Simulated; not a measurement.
# GdNi2B2C: parallel and opposed starts, part 2 of 2

Wanted: the moments of GdNi2B2C and the energy of each order that was tried.

Plane-wave spin-polarised DFT; first run at PBEsol with U = 6 eV on Gd f; each input names its own settings.

So far, largest site moment (μB): step 2 (order 1, typed as ferro +++) 6.95; step 3 (start 2: ferri ++−) 6.95; step 4 (run 3 (antiferro q=(0,0,1/2) +−+−+−)) 6.94; step 5 (order 4, typed as antiferro q=(1/2,1/2,1/2) +−+−+−) 6.95.

## (6) Order 5, typed as antiferro q=(1/2,1/2,1/2) +−+−−+

Level of this step: PBEsol with U = 6 eV on Gd f; plane-wave spin-polarised DFT, collinear, default PAW files, self-consistent single point.

A self-consistent run from these starting moments shows which magnetic state they lead to.

The cell is doubled to 12 atoms to hold this order.

Input file input.yaml:

```yaml
crystal:
  lattice:
    - [-3.585322, 3.585322, 10.292454]
    - [0.0, 0.0, 10.292454]
    - [0.0, 3.585322, 0.0]
  atoms:
    - { symbol: Gd, position: [0.0, 0.0, 0.0], spin: 7.0 }
    - { symbol: Gd, position: [0.5, 0.0, 0.0], spin: -7.0 }
    - { symbol: Ni, position: [0.0, 0.25, 0.5], spin: 1.0 }
    - { symbol: Ni, position: [0.5, 0.25, 0.5], spin: -1.0 }
    - { symbol: Ni, position: [0.5, 0.75, 0.5], spin: -1.0 }
    - { symbol: Ni, position: [0.0, 0.75, 0.5], spin: 1.0 }
    - { symbol: B, position: [0.0, 0.354715, 0.0] }
    - { symbol: B, position: [0.5, 0.354715, 0.0] }
    - { symbol: B, position: [0.0, 0.645285, 0.0] }
    - { symbol: B, position: [0.5, 0.645285, 0.0] }
    - { symbol: C, position: [0.0, 0.5, 0.0] }
    - { symbol: C, position: [0.5, 0.5, 0.0] }
magnetization:
  spin_polarized: true
kpoints:
  mp_grid: { grid: [7, 14, 14] }
hamiltonian:
  xc: pbesol
  hubbard:
    sites: [{ species: Gd, l: f, u_eff: 6.0 }]
    projectors: ortho-atomic
scf:
  occupations: { method: fermi_dirac, width: 0.1 }
  lower_state_search: "off"
checkpoint:
  write: ground.run
  compress: false
  write_wavefunctions: false
  write_every: 100000
```

Command:

```bash
> dft run input.yaml --threads 8 --pin off --max-ram 15360MiB --backend cpu --events-out ev --progress --plain --runs-dir out
```

Numbers of over 12 decimals in the logs are rounded to 6 here.

The log of the run:

```text
[...]
Crystal: 12 atoms, lattice volume = 132.305 Å³
Basis set: ecut = 420 eV, 2551 PW (Γ), FFT grids on a1−a2−a3, a2, a3
Bands: 88, of which v1, the nominal top of the filled ones, is band 64 counted from 1 (63 counted from 0)
Symmetry: 8 space group operations
[...]
k-points: 256 of 1372
[...]
Starting moments: Σ|m| = 18 μB on 6 of 12 sites
[...]
Free energy (F): -42785.842175 eV
[...]
Internal energy: -42785.672332 eV  (E = F + TS)
E sigma→0 (E₀):  -42785.757253 eV
Entropy (-TS):   -0.169844 eV (-14.154 meV/atom)
Fermi energy:    15.428744 eV
[...]
Occupation matrices written to <dir>
[key lines of the parts left out:]
SCF converged after 15 iterations
Magnetization: 0.0000 μB (64.0000 up, 64.0000 down)
```

Run time: 37 s. Hardware: 8 threads of Arm Neoverse V2, shared host; peak memory 4.4 GiB.

The run ends antiferromagnetic, with moments up to 6.95 μB; some typed moments fell under 0.15 μB, 0.116 meV an atom below the first run in free energy.

## (7) Order 6, typed as antiferro q=(0,1/2,0) +−−++−

This order needs a doubled cell of 12 atoms.

This run holds the same structure in another cell (a 11.474 → 5.737 Å, b 10.292 → 11.474 Å, c 3.585 → 5.737 Å, α 90.0 → 143.6°, β 71.8 → 143.6°, γ 26.2 → 52.5°).

input.yaml, the sections that differ from step 6:

```yaml
crystal:
  lattice:
    - [-1.792661, 1.792661, 5.146227]
    - [3.585322, -3.585322, 10.292454]
    - [1.792661, 1.792661, -5.146227]
  atoms:
    - { symbol: Gd, position: [0.0, 0.0, 0.0], spin: 7.0 }
    - { symbol: Gd, position: [0.0, 0.5, 0.0], spin: -7.0 }
    - { symbol: Ni, position: [0.75, 0.125, 0.5], spin: -1.0 }
    - { symbol: Ni, position: [0.75, 0.625, 0.5], spin: 1.0 }
    - { symbol: Ni, position: [0.25, 0.375, 0.5], spin: 1.0 }
    - { symbol: Ni, position: [0.25, 0.875, 0.5], spin: -1.0 }
    - { symbol: B, position: [0.354715, 0.1773575, 0.0] }
    - { symbol: B, position: [0.354715, 0.6773575, 0.0] }
    - { symbol: B, position: [0.645285, 0.3226425, 0.0] }
    - { symbol: B, position: [0.645285, 0.8226425, 0.0] }
    - { symbol: C, position: [0.5, 0.25, 0.0] }
    - { symbol: C, position: [0.5, 0.75, 0.0] }
kpoints:
  mp_grid: { grid: [14, 7, 14] }
# magnetization, hamiltonian, scf, checkpoint: as in step 6
```

The log of the run:

```text
[...]
Crystal: 12 atoms, lattice volume = 132.305 Å³
Basis set: ecut = 420 eV, 2565 PW (Γ), FFT grids on a1+a3, a2+2a3, a3
Bands: 88, of which v1, the nominal top of the filled ones, is band 64 counted from 1 (63 counted from 0)
Symmetry: 4 space group operations
[...]
k-points: 372 of 1372
[...]
Starting moments: Σ|m| = 18 μB on 6 of 12 sites
[...]
Free energy (F): -42785.847154 eV
[...]
Internal energy: -42785.677597 eV  (E = F + TS)
E sigma→0 (E₀):  -42785.762376 eV
Entropy (-TS):   -0.169557 eV (-14.130 meV/atom)
Fermi energy:    15.429894 eV
[...]
Occupation matrices written to <dir>
[key lines of the parts left out:]
SCF converged after 15 iterations
Magnetization: 0.0000 μB (64.0000 up, 64.0000 down)
```

Wall time 53 s (8 threads); peak memory 6 GiB.

The run ends antiferromagnetic, with moments up to 6.95 μB; some typed moments fell under 0.15 μB, 0.531 meV an atom below the first run in free energy.

## (8) Energies of the orders

Lowest of the starts tried; no proof of the ground state; magnetic atoms are those with over 0.25 μB in the lowest state with moments; «order kept» is no where a typed moment turned over or fell under 0.15 μB. Ranking, by row:

| typed order | final state | order kept | energy over the lowest (meV an atom) | energy (meV a magnetic atom) | largest moment (μB) | net moment (μB a cell) | atoms |
| --- | --- | --- | --- | --- | --- | --- | --- |
| antiferro q=(0,1/2,0) +--++- | antiferromagnetic | no | 0 | 0 | 6.952 | 0 | 12 |
| antiferro q=(1/2,1/2,1/2) +-+--+ | antiferromagnetic | no | 0.415 | 2.49 | 6.946 | 0 | 12 |
| antiferro q=(1/2,1/2,1/2) +-+-+- | antiferromagnetic | no | 0.415 | 2.49 | 6.946 | 0 | 12 |
| ferro +++ | ferromagnetic | no | 0.531 | 3.187 | 6.947 | 7.134 | 6 |
| ferri ++- | ferromagnetic | no | 0.531 | 3.187 | 6.947 | 7.134 | 6 |
| antiferro q=(0,0,1/2) +-+-+- | antiferromagnetic | no | 0.941 | 5.648 | 6.943 | 0 | 12 |

## (9) Summary of results

| Item | Value |
| --- | --- |
| lowest state found | antiferromagnetic (typed antiferro q=(0,1/2,0) +−−++−) |
| largest site moment in that state | 6.95 μB |
| net moment a cell in that state | 0 μB |
| next state | antiferromagnetic, 2.49 meV a magnetic atom higher |

**Reading.** Of the runs that finished, the antiferromagnetic state from the start «antiferro q=(0,1/2,0) +−−++−» lies lowest, with moments up to 6.95 μB, 2.5 meV a magnetic atom below the next, another antiferromagnetic state.

To bear in mind: Only free energies at a smearing of 0.1 eV are compared; with states at the Fermi level the differences shift at zero width. Only 4 distinct end states were reached, which is no proof of the ground state: further patterns and wavevectors are not in the ranking. The cell is a computed entry of a database, at its computed volume; whether it is the phase that this substance takes at low temperature was not checked, so the results belong to this structure alone. The program's own search for lower states was off in the run that this rests on. The 4f shell is half filled, so it carries no orbital moment to first order.

[Logs and program files are shortened in this print: banners, set-up blocks, solver, clock and traceback lines can be left out without a mark of their own.]

[Logs are printed without paths, hosts, clocks, repeated set-up lines and the standing remarks that a program may print on its own settings, such as how far it seeks lower states.]

[Hosts, paths, dates, database ids (printed as entryN), source tags and the programs' standing remarks are cut or masked in the printed files.]

[Where a cell is said to come from a database of computed structures, the database is the Materials Project.]
